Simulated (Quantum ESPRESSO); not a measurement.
# SmP: which magnetic order is lowest, part 2 of 3

Aim: find out which collinear order of SmP costs least.

Quantum ESPRESSO 7.5; PBE with U = 6 eV on Sm f (atomic projectors); plane waves with SSSP 1.3 efficiency PBE potentials, no spin-orbit coupling.

So far, absolute magnetization (μB): step 2 (run 1 (ferro +)) 5.87.

## 3. Run 2 (antiferro q=(0,0,1/2) +−)

The cell is doubled to 4 atoms to hold this order. The wavevector q is in fractions of the reciprocal vectors of the crystal's primitive cell, as the cells of these inputs are built from it; moments change sign between cells as cos(2π q·R).

pw.in

```
&CONTROL
  calculation = 'scf'
  prefix = 'pwscf'
  outdir = './tmp'
  pseudo_dir = './pseudo'
  disk_io = 'nowf'
/
&SYSTEM
  ibrav = 0
  nat = 4
  ntyp = 3
  ecutwfc = 50
  ecutrho = 400
  nbnd = 30
  occupations = 'smearing'
  smearing = 'fd'
  degauss = 0.00734986
  nspin = 2
  starting_magnetization(1) = 0.3125
  starting_magnetization(2) = -0.3125
  starting_magnetization(3) = 0
/
&ELECTRONS
  conv_thr = 8d-09
  electron_maxstep = 150
  mixing_beta = 0.3
/
ATOMIC_SPECIES
Sm1   150.3600 Sm.paw.z_16.atompaw.wentzcovitch.v1.2.upf
Sm2   150.3600 Sm.paw.z_16.atompaw.wentzcovitch.v1.2.upf
P      30.9738 P.pbe-n-rrkjus_psl.1.0.0.UPF
CELL_PARAMETERS angstrom
   0.0000000000    2.8800000000    2.8800000000
   2.8800000000    0.0000000000    2.8800000000
   5.7600000000    5.7600000000    0.0000000000
ATOMIC_POSITIONS crystal
Sm1     0.0000000000    0.0000000000    0.0000000000
Sm2     0.0000000000    0.0000000000    0.5000000000
P       0.5000000000    0.5000000000    0.2500000000
P       0.5000000000    0.5000000000    0.7500000000
K_POINTS automatic
8 8 4 0 0 0
HUBBARD {atomic}
U Sm1-4f 6.0000
U Sm2-4f 6.0000
```

Started as:

```sh
OMP_NUM_THREADS=1 mpirun -n 2 pw.x -nk 2 -in pw.in > pw.out
```

The program printed:

```text
[banner, memory and clock lines left out]
Program PWSCF v.7.5 starts

     file Sm.paw.z_16.atompaw.wentzcovitch.v1.2.upf: wavefunction(s)  6S 0P 5D 0D 4F 0F renormalized
     file Sm.paw.z_16.atompaw.wentzcovitch.v1.2.upf: wavefunction(s)  6S 0P 5D 0D 4F 0F renormalized
     Message from routine setup:
     using ibrav=0 with symmetry is DISCOURAGED, use correct ibrav instead

     bravais-lattice index     =            0
     lattice parameter (alat)  =       7.6967  a.u.
     unit-cell volume          =     644.8134 (a.u.)^3
     number of atoms/cell      =            4
     number of atomic types    =            3
     number of electrons       =        42.00
     number of Kohn-Sham states=           30
     kinetic-energy cutoff     =      50.0000  Ry
     charge density cutoff     =     400.0000  Ry
     scf convergence threshold =      8.0E-09
     mixing beta               =       0.3000
     number of iterations used =            8  plain     mixing
     Exchange-correlation= PBE
                           (   1   4   3   4   0   0   0)
     Hubbard projectors: atomic
     Hubbard parameters of DFT+U (Dudarev formulation) in eV:
     U(Sm1-4f) =  6.0000
     U(Sm2-4f) =  6.0000

     Internal variables: lda_plus_u =T, lda_plus_u_kind = 0

     Internal variables: orbital_resolved =F, hub_pot_fix =F, apply_U = F

     celldm(1)=   7.696732  celldm(2)=   0.000000  celldm(3)=   0.000000
     celldm(4)=   0.000000  celldm(5)=   0.000000  celldm(6)=   0.000000

     crystal axes: (cart. coord. in units of alat)
               a(1) = (   0.000000   0.707107   0.707107 )
               a(2) = (   0.707107   0.000000   0.707107 )
               a(3) = (   1.414214   1.414214   0.000000 )

     reciprocal axes: (cart. coord. in units 2 pi/alat)
               b(1) = ( -0.707107  0.707107  0.707107 )
               b(2) = (  0.707107 -0.707107  0.707107 )
               b(3) = (  0.353553  0.353553 -0.353553 )

     PseudoPot. # 1 for Sm read from file:
     Sm.paw.z_16.atompaw.wentzcovitch.v1.2.upf
     Pseudo is Projector augmented-wave + core cor, Zval = 16.0

     PseudoPot. # 2 for Sm read from file:
     Sm.paw.z_16.atompaw.wentzcovitch.v1.2.upf
     Pseudo is Projector augmented-wave + core cor, Zval = 16.0

     PseudoPot. # 3 for P  read from file:
     P.pbe-n-rrkjus_psl.1.0.0.UPF
     Pseudo is Ultrasoft + core correction, Zval =  5.0

     atomic species   valence    mass     pseudopotential
     Sm1              16.00   150.36000     Sm( 1.00)
     Sm2              16.00   150.36000     Sm( 1.00)
     P                 5.00    30.97380     P ( 1.00)

     Starting magnetic structure
     atomic species   magnetization
     Sm1             0.312
     Sm2            -0.312
     P               0.000

     12 Sym. Ops., with inversion, found

   Cartesian axes

     site n.     atom                  positions (alat units)
         1        Sm1    tau(   1) = (   0.0000000   0.0000000   0.0000000  )
         2        Sm2    tau(   2) = (   0.7071068   0.7071068   0.0000000  )
         3        P      tau(   3) = (   0.7071068   0.7071068   0.7071068  )
         4        P      tau(   4) = (   1.4142136   1.4142136   0.7071068  )

     number of k points=    35  Fermi-Dirac smearing, width (Ry)=  0.0073
                       cart. coord. in units 2pi/alat
        k(    1) = (   0.0000000   0.0000000   0.0000000), wk =   0.0039062
        k(    2) = (   0.0883883   0.0883883  -0.0883883), wk =   0.0078125
        k(    3) = (  -0.1767767  -0.1767767   0.1767767), wk =   0.0039062
        k(    4) = (   0.0883883  -0.0883883   0.0883883), wk =   0.0234375
        k(    5) = (   0.1767767   0.0000000   0.0000000), wk =   0.0234375
        [... 30 further k-points ...]

     Dense  grid:    87159 G-vectors     FFT dimensions: (  50,  50, 100)

     Smooth grid:    30831 G-vectors     FFT dimensions: (  36,  36,  72)

     Generating pointlists ...
     new r_m :   0.2917 (alat units)  2.2450 (a.u.) for type    1
     new r_m :   0.2917 (alat units)  2.2450 (a.u.) for type    2
     new r_m :   0.2917 (alat units)  2.2450 (a.u.) for type    3

     Initial potential from superposition of free atoms

     starting charge      41.9885, renormalised to      42.0000

     STARTING HUBBARD OCCUPATIONS:

     =================== HUBBARD OCCUPATIONS ===================
     ------------------------ ATOM    1 ------------------------
     Tr[ns(  1)] (up, down, total) =   5.00000  0.00000  5.00000
     Atomic magnetic moment for atom   1 =   5.00000
     [... lines left out ...]
     ------------------------ ATOM    2 ------------------------
     Tr[ns(  2)] (up, down, total) =   0.00000  5.00000  5.00000
     Atomic magnetic moment for atom   2 =  -5.00000
     [... lines left out ...]
     Number of occupied Hubbard levels =   10.0000

     Atomic wfc used for Hubbard projectors are NOT orthogonalized

     Starting wfcs are   72 randomized atomic wfcs
     Checking if some PAW data can be deallocated...

     Self-consistent Calculation

     iteration #  1     ecut=    50.00 Ry     beta= 0.30
     Davidson diagonalization with overlap
     ethr =  1.00E-02,  avg # of iterations =  2.0

     =================== HUBBARD OCCUPATIONS ===================
     ------------------------ ATOM    1 ------------------------
     Tr[ns(  1)] (up, down, total) =   6.87040  0.01906  6.88946
     Atomic magnetic moment for atom   1 =   6.85134
     [... lines left out ...]
     ------------------------ ATOM    2 ------------------------
     Tr[ns(  2)] (up, down, total) =   0.01890  6.81873  6.83763
     Atomic magnetic moment for atom   2 =  -6.79984
     [... lines left out ...]
     Number of occupied Hubbard levels =   13.7271

     total energy              =   -1235.34957229 Ry
     estimated scf accuracy    <       3.23111980 Ry

     total magnetization       =     0.06 Bohr mag/cell
     absolute magnetization    =    14.29 Bohr mag/cell

     iteration #  2     ecut=    50.00 Ry     beta= 0.30
     Davidson diagonalization with overlap
     ethr =  7.69E-03,  avg # of iterations =  6.2

     total energy              =   -1235.37432780 Ry
     estimated scf accuracy    <       9.62273188 Ry

     total magnetization       =    -2.17 Bohr mag/cell
     absolute magnetization    =     8.31 Bohr mag/cell

     [... further iterations left out ...]

     iteration # 37     ecut=    50.00 Ry     beta= 0.30
     Davidson diagonalization with overlap
     ethr =  3.28E-11,  avg # of iterations =  2.3

     total energy              =   -1236.87812496 Ry
     estimated scf accuracy    <          9.6E-09 Ry

     total magnetization       =    -0.00 Bohr mag/cell
     absolute magnetization    =    11.57 Bohr mag/cell

     iteration # 38     ecut=    50.00 Ry     beta= 0.30
     Davidson diagonalization with overlap
     ethr =  2.29E-11,  avg # of iterations =  6.2

     Magnetic moment per site  (integrated on atomic sphere of radius R)
     atom   1 (R=0.292)  charge= 13.4110  magn=  5.5124
     atom   2 (R=0.292)  charge= 13.4109  magn= -5.5124
     atom   3 (R=0.292)  charge=  4.1149  magn= -0.0000
     atom   4 (R=0.292)  charge=  4.1149  magn= -0.0000

     End of self-consistent calculation

     =================== HUBBARD OCCUPATIONS ===================
     ------------------------ ATOM    1 ------------------------
     Tr[ns(  1)] (up, down, total) =   5.60677  0.01951  5.62628
     Atomic magnetic moment for atom   1 =   5.58725
     [... lines left out ...]
     ------------------------ ATOM    2 ------------------------
     Tr[ns(  2)] (up, down, total) =   0.01951  5.60670  5.62621
     Atomic magnetic moment for atom   2 =  -5.58718
     [... lines left out ...]
     Number of occupied Hubbard levels =   11.2525

     [... lines left out ...]
     the Fermi energy is    10.0062 ev

!    total energy              =   -1236.87812505 Ry
     estimated scf accuracy    <          6.1E-09 Ry
     smearing contrib. (-TS)   =      -0.01146869 Ry
     internal energy E=F+TS    =   -1236.86665636 Ry

     The total energy is F=E-TS. E is the sum of the following terms:
     one-electron contribution =    -114.49375392 Ry
     hartree contribution      =      90.61184619 Ry
     xc contribution           =     -46.59684650 Ry
     ewald contribution        =    -268.76019474 Ry
     Hubbard energy            =       0.15835317 Ry
     one-center paw contrib.   =    -897.78606055 Ry

     total magnetization       =     0.00 Bohr mag/cell
     absolute magnetization    =    11.57 Bohr mag/cell

     convergence has been achieved in  38 iterations
```

The job ended after 7.3 min (2 MPI ranks of Arm Neoverse V2, shared host; peak memory 1.2 GiB).

Spin moment in the atom's sphere by atom:

```
atom  spin moment in the atom's sphere (μB)
 Sm1                                   5.51
 Sm2                                  -5.51
  P3                                   0.00
  P4                                   0.00
```

This step gave:

```
smearing term TS       : 0.1560 eV
magnetization          : 0 μB
absolute magnetization : 11.57 μB
final state            : antiferromagnetic
```

Spin density in the ac plane at fractional y = 0.000, with atoms of Sm within 0.2 Å of it.

Values in e/Å³, 24 rows by 14 columns, each cell a mean:
```
 6.1  5.1  2.5  0.6  0.1  0.0  0.0  0.0  0.0  0.0  0.0  0.3  1.5  4.1
 2.5  2.8  1.9  0.6  0.1  0.0  0.0  0.0  0.0  0.0  0.0  0.0  0.3  1.1
 0.4  0.6  0.5  0.2  0.1  0.0  0.0  0.0  0.0  0.0  0.0  0.0  0.0  0.1
 0.0  0.1  0.1  0.0  0.0  0.0  0.0  0.0  0.0  0.0  0.0  0.0  0.0  0.0
 0.0  0.0  0.0  0.0  0.0  0.0  0.0  0.0  0.0  0.0  0.0  0.0  0.0  0.0
 0.0  0.0  0.0  0.0  0.0  0.0  0.0  0.0  0.0  0.0  0.0  0.0  0.0  0.0
 0.0  0.0  0.0  0.0  0.0  0.0  0.0  0.0  0.0  0.0  0.0  0.0  0.0  0.0
 0.0  0.0  0.0  0.0  0.0  0.0  0.0  0.0  0.0  0.0  0.0  0.0  0.0  0.0
-0.1  0.0  0.0  0.0  0.0  0.0  0.0  0.0  0.0  0.0 -0.1 -0.1 -0.2 -0.1
-0.8 -0.2  0.0  0.0  0.0  0.0  0.0  0.0  0.0  0.0 -0.2 -0.7 -1.3 -1.4
-3.6 -1.5 -0.3  0.0  0.0  0.0  0.0  0.0  0.0  0.0 -0.2 -1.3 -3.2 -4.5
-6.8 -4.2 -1.4 -0.2  0.0  0.0  0.0  0.0  0.0  0.0 -0.1 -1.0 -3.3 -6.3
-6.1 -5.1 -2.5 -0.6 -0.1  0.0  0.0  0.0  0.0  0.0  0.0 -0.3 -1.5 -4.1
-2.5 -2.8 -1.9 -0.6 -0.1  0.0  0.0  0.0  0.0  0.0  0.0  0.0 -0.3 -1.1
-0.4 -0.6 -0.5 -0.2 -0.1  0.0  0.0  0.0  0.0  0.0  0.0  0.0  0.0 -0.1
 0.0 -0.1 -0.1  0.0  0.0  0.0  0.0  0.0  0.0  0.0  0.0  0.0  0.0  0.0
 0.0  0.0  0.0  0.0  0.0  0.0  0.0  0.0  0.0  0.0  0.0  0.0  0.0  0.0
 0.0  0.0  0.0  0.0  0.0  0.0  0.0  0.0  0.0  0.0  0.0  0.0  0.0  0.0
 0.0  0.0  0.0  0.0  0.0  0.0  0.0  0.0  0.0  0.0  0.0  0.0  0.0  0.0
 0.0  0.0  0.0  0.0  0.0  0.0  0.0  0.0  0.0  0.0  0.0  0.0  0.0  0.0
 0.1  0.0  0.0  0.0  0.0  0.0  0.0  0.0  0.0  0.0  0.1  0.1  0.2  0.1
 0.8  0.2  0.0  0.0  0.0  0.0  0.0  0.0  0.0  0.0  0.2  0.7  1.3  1.4
 3.6  1.5  0.3  0.0  0.0  0.0  0.0  0.0  0.0  0.0  0.2  1.3  3.2  4.5
 6.8  4.2  1.4  0.2  0.0  0.0  0.0  0.0  0.0  0.0  0.1  1.0  3.3  6.3
```
Columns run along a (4.1 Å), rows up along c (8.1 Å). Atoms in or near the plane, at fractional coordinates: Sm at (0.00, 0.00), Sm at (0.00, 0.50).

Valence density in the ac plane at fractional y = 0.000, with atoms of Sm within 0.2 Å of it. It is the smooth field of the valence electrons, not physical close to the nuclei.

Ten even steps from '0' (0.1 e/Å³) to '9' (9.0 e/Å³), each cell a mean:
```
98510000000137
55410000000012
11110000000000
00000000000000
00000000000000
00000000000000
00000000000000
00000000000000
00000000000000
20000000000233
63100000001367
97300000000269
98510000000137
55410000000012
11110000000000
00000000000000
00000000000000
00000000000000
00000000000000
00000000000000
00000000000000
20000000000233
63100000001367
97300000000269
```
Columns run along a (4.1 Å), rows up along c (8.1 Å). Atoms in or near the plane, at fractional coordinates: Sm at (0.00, 0.00), Sm at (0.00, 0.50).

## 4. Start 3: antiferro q=(0,1/2,1/2) +−

The cell is doubled to 4 atoms to hold this order.

pw.in: that of step 3 with these lines changed.

```diff
@@ -33,11 +33,11 @@
    0.0000000000    2.8800000000    2.8800000000
-   2.8800000000    0.0000000000    2.8800000000
-   5.7600000000    5.7600000000    0.0000000000
+   5.7600000000    0.0000000000    5.7600000000
+   5.7600000000    2.8800000000    2.8800000000
 ATOMIC_POSITIONS crystal
 Sm1     0.0000000000    0.0000000000    0.0000000000
-Sm2     0.0000000000    0.0000000000    0.5000000000
-P       0.5000000000    0.5000000000    0.2500000000
-P       0.5000000000    0.5000000000    0.7500000000
+Sm2     0.0000000000    0.5000000000    0.0000000000
+P       0.5000000000    0.0000000000    0.5000000000
+P       0.5000000000    0.5000000000    0.5000000000
 K_POINTS automatic
-8 8 4 0 0 0
+8 4 8 0 0 0
 HUBBARD {atomic}
```

The program printed:

```text
     [... lines left out ...]
Program PWSCF v.7.5 starts
     [... lines left out ...]
     number of atoms/cell      =            4
     [... lines left out ...]
     number of electrons       =        42.00
     number of Kohn-Sham states=           30
     kinetic-energy cutoff     =      50.0000  Ry
     charge density cutoff     =     400.0000  Ry
     scf convergence threshold =      8.0E-09
     [... lines left out ...]
     16 Sym. Ops., with inversion, found
     [... lines left out ...]
     number of k points=    39  Fermi-Dirac smearing, width (Ry)=  0.0073
     [... lines left out ...]
     iteration # 50     ecut=    50.00 Ry     beta= 0.30
     [... lines left out ...]
     Magnetic moment per site  (integrated on atomic sphere of radius R)
     atom   1 (R=0.292)  charge= 13.3955  magn=  5.4577
     atom   2 (R=0.292)  charge= 13.3954  magn= -5.4577
     atom   3 (R=0.292)  charge=  4.1202  magn=  0.0714
     atom   4 (R=0.292)  charge=  4.1202  magn= -0.0714
     [... lines left out ...]
     Tr[ns(  1)] (up, down, total) =   5.57035  0.02044  5.59079
     [... lines left out ...]
     Tr[ns(  2)] (up, down, total) =   0.02044  5.57031  5.59075
     [... lines left out ...]
     the Fermi energy is    10.0085 ev
!    total energy              =   -1236.86749143 Ry
     estimated scf accuracy    <          4.9E-09 Ry
     smearing contrib. (-TS)   =      -0.01362331 Ry
     [... lines left out ...]
     total magnetization       =     0.00 Bohr mag/cell
     absolute magnetization    =    11.39 Bohr mag/cell
     convergence has been achieved in  50 iterations
```

Run time: 13 min. Hardware: 2 MPI ranks; peak memory 1.2 GiB; 25 min of CPU time.

(Continued in part 3 of 3.)

[Logs and program files are shortened in this print: banners, set-up blocks, solver, clock and traceback lines can be left out without a mark of their own.]

[Logs are printed without paths, hosts, clocks, repeated set-up lines and the standing remarks that a program may print on its own settings, such as how far it seeks lower states.]

[Hosts, paths, dates, database ids (printed as entryN), source tags and the programs' standing remarks are cut or masked in the printed files.]

[Where a cell is said to come from a database of computed structures, the database is the Materials Project.]
